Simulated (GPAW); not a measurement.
# CuH2O2 (Spertiniite): parallel, opposed and spinless runs

A self-consistent run ends on one state, which hangs on the start. Several orders of CuH2O2 (Spertiniite) are started in GPAW and their energies compared.

Calculated with GPAW 26.7.0; PBE with U = 6 eV on Cu d; plane waves with GPAW's PAW setups, scalar-relativistic.

This is a report of a sequence of runs, with most program output left out.

## 1. Set-up

The structure is orthorhombic, space group Cmc2_1 (No. 36). The conventional cell has a = 2.947 Å, b = 10.593 Å, c = 5.256 Å, α = 90.00°, β = 90.00°, γ = 90.00°. Nearest to Cu lie 5 O at 1.95 to 2.36 Å. Nearest to H lie 1 O at 1.00 Å. Nearest to H lie 1 O at 1.07 Å. Nearest to O lie 2 H at 1.00 to 1.92 Å and 2 Cu at 1.97 Å. O has 1 H at 1.07 Å and 3 Cu at 1.95 to 2.36 Å nearest. Farther neighbours and most contacts between anions are not listed.

## 2. Run 1 (ferro ++)

Parallel moments need no larger cell; this start tests for a ferromagnetic state only. A Hubbard U of customary size acts on the open shell; it was not fitted to this crystal.

The input, order1.py:

```python
import json
import numpy as np
from ase import Atoms
from ase.parallel import paropen, parprint
from gpaw import GPAW

atoms = Atoms(['Cu', 'Cu', 'H', 'H', 'H', 'H', 'O', 'O', 'O', 'O'],
    cell=[[1.47355, -5.2965, 0.0],
         [1.47355, 5.2965, 0.0],
         [0.0, 0.0, 5.2564]],
    scaled_positions=[[0.818, 0.182, 0.25],
         [0.182, 0.818, 0.75],
         [0.4942, 0.5058, 0.4118],
         [0.5058, 0.4942, 0.9118],
         [0.0999, 0.9001, 0.1914],
         [0.9001, 0.0999, 0.6914],
         [0.4417, 0.5583, 0.2534],
         [0.5583, 0.4417, 0.7534],
         [0.2006, 0.7994, 0.1967],
         [0.7994, 0.2006, 0.6967]],
    pbc=True,
    magmoms=[1.0, 1.0, 0.0, 0.0, 0.0, 0.0, 0.0, 0.0, 0.0, 0.0])
atoms.calc = GPAW(mode={'name': 'pw', 'ecut': 700},
    xc='PBE',
    kpts={'size': (8, 8, 4), 'gamma': True},
    occupations={'name': 'fermi-dirac', 'width': 0.05},
    convergence={'density': 1e-05, 'energy': 1e-05},
    maxiter=200,
    setups={'Cu': ':d,6.0'},
    symmetry={'tolerance': 1e-4},
    txt='order1.txt')
e = atoms.get_potential_energy(force_consistent=True)
res = {'free_energy': e, 'energy_sigma0': atoms.get_potential_energy(), 'fermi_energy': atoms.calc.get_fermi_level()}
res['moments'] = atoms.get_magnetic_moments().tolist()
res['total'] = atoms.get_magnetic_moment()
parprint('site moments (muB):', np.round(res['moments'], 3))
parprint(f"total moment: {res['total']:.3f} muB")
parprint(f'free energy: {e:.6f} eV')
atoms.calc.write('order1.gpw')
with paropen('results.json', 'w') as f:
    json.dump(res, f)
```

On the command line:

```
$ OMP_NUM_THREADS=1 mpirun -n 4 gpaw python order1.py > order1.log
```

The job ended after 7.1 min (4 MPI ranks of Intel Xeon Platinum 8259CL at 2.50GHz (Skylake/Cascade Lake), shared host; peak memory 1.5 GiB; 28 min of CPU time).

The program warns that the cell vectors are strongly skewed. A reduced cell would be the safer input.

Spin moment in the augmentation sphere by atom:

```
atom  spin moment in the augmentation sphere (μB)
 Cu1                                        0.791
 Cu2                                        0.791
  H3                                        0.000
  H4                                        0.000
  H5                                        0.004
  H6                                        0.004
  O7                                        0.073
  O8                                        0.073
  O9                                        0.069
 O10                                        0.069
```

Read from the output:

- magnetization: 2.000 μB
- final state: ferromagnetic

After 18 cycles the largest moment stands at 0.791 μB.

## 3. Run 2 (antiferro +-)

Another pattern of signs weighs the neighbour shells otherwise.

order2.py is the script of step 2 with these lines changed:

```diff
@@ -21,3 +21,3 @@
     pbc=True,
-    magmoms=[1.0, 1.0, 0.0, 0.0, 0.0, 0.0, 0.0, 0.0, 0.0, 0.0])
+    magmoms=[1.0, -1.0, 0.0, 0.0, 0.0, 0.0, 0.0, 0.0, 0.0, 0.0])
 atoms.calc = GPAW(mode={'name': 'pw', 'ecut': 700},
@@ -30,3 +30,3 @@
     symmetry={'tolerance': 1e-4},
-    txt='order1.txt')
+    txt='order2.txt')
 e = atoms.get_potential_energy(force_consistent=True)
@@ -38,3 +38,3 @@
 parprint(f'free energy: {e:.6f} eV')
-atoms.calc.write('order1.gpw')
+atoms.calc.write('order2.gpw')
 with paropen('results.json', 'w') as f:
```

On the command line:

```
$ OMP_NUM_THREADS=1 mpirun -n 4 gpaw python order2.py > order2.log
```

Elapsed: 7.1 min, on 4 MPI ranks; peak memory 1.5 GiB; 28 min of CPU time.

Spin moment in the augmentation sphere by atom:

```
atom  spin moment in the augmentation sphere (μB)
 Cu1                                        0.792
 Cu2                                       -0.792
  H3                                        0.000
  H4                                        0.000
  H5                                        0.004
  H6                                       -0.004
  O7                                        0.071
  O8                                       -0.071
  O9                                        0.072
 O10                                       -0.072
```

Read from the output:

* magnetization: 0 μB
* final state: antiferromagnetic

It lies 0.236 meV a seeded atom over the first start, and its largest moment is 0.792 μB against 0.791 μB.

## 4. Order 3, typed as no spin polarisation

This run holds no moments, which gives a state to set the others against.

nospin.py is the script of step 3 with these lines changed:

```diff
@@ -20,4 +20,3 @@
          [0.7994, 0.2006, 0.6967]],
-    pbc=True,
-    magmoms=[1.0, -1.0, 0.0, 0.0, 0.0, 0.0, 0.0, 0.0, 0.0, 0.0])
+    pbc=True)
 atoms.calc = GPAW(mode={'name': 'pw', 'ecut': 700},
@@ -30,11 +29,7 @@
     symmetry={'tolerance': 1e-4},
-    txt='order2.txt')
+    txt='nospin.txt')
 e = atoms.get_potential_energy(force_consistent=True)
 res = {'free_energy': e, 'energy_sigma0': atoms.get_potential_energy(), 'fermi_energy': atoms.calc.get_fermi_level()}
-res['moments'] = atoms.get_magnetic_moments().tolist()
-res['total'] = atoms.get_magnetic_moment()
-parprint('site moments (muB):', np.round(res['moments'], 3))
-parprint(f"total moment: {res['total']:.3f} muB")
 parprint(f'free energy: {e:.6f} eV')
-atoms.calc.write('order2.gpw')
+atoms.calc.write('nospin.gpw')
 with paropen('results.json', 'w') as f:
```

On the command line:

```
$ OMP_NUM_THREADS=1 mpirun -n 4 gpaw python nospin.py > nospin.log
```

Elapsed: 2.6 min, on 4 MPI ranks; peak memory 1.2 GiB; 10 min of CPU time.

Read from the output:

* final state: non-magnetic (no spin polarisation)

It lies 886 meV a seeded atom over the first start.

## 5. The states side by side

These are free energies at a smearing of 0.05 eV, so its entropy term is in the differences. They are divided by the number of seeded atoms, so that cells of unlike size compare.

Orders:

```
               start        final state  typed order kept  energy over the lowest (meV a seeded atom)  largest site moment (μB)  net moment (μB a primitive cell)  mesh matched  CPU time (s)
            ferro ++      ferromagnetic               yes                                           0                    0.7915                                 2           yes          1693
        antiferro +-  antiferromagnetic               yes                                      0.2363                    0.7918                                 0           yes          1696
no spin polarisation       non-magnetic                 -                                       885.8                         0                                 0           yes         622.4
```

## 6. Summary of results

```
lowest state found                      : ferromagnetic (typed ferro ++)
largest site moment                     : 0.791 μB
next state                              : antiferromagnetic, 0.236 meV a seeded atom higher
run without spin seeds, over the lowest : 886 meV a seeded atom
```

In words: The lowest state found is ferromagnetic, reached from the start ferro ++, with moments up to 0.791 μB. The two lowest states lie so close that the mesh, the functional or spin–orbit coupling could swap them. Under a U a spinless open shell is left with part-filled orbitals, which the U penalises, so its energy is no clean measure of what the moments gain. Only 3 starts are shown; other collinear patterns, canted and longer-period orders are not. Under a U a part-filled d shell can order its orbitals; no such lower state was searched for, and the cell's symmetry can forbid it.

[Logs and program files are shortened in this print: banners, set-up blocks, solver, clock and traceback lines can be left out without a mark of their own.]

[Logs are printed without paths, hosts, clocks, repeated set-up lines and the standing remarks that a program may print on its own settings, such as how far it seeks lower states.]

[Hosts, paths, dates, database ids (printed as entryN), source tags and the programs' standing remarks are cut or masked in the printed files.]

[Where a cell is said to come from a database of computed structures, the database is the Materials Project.]
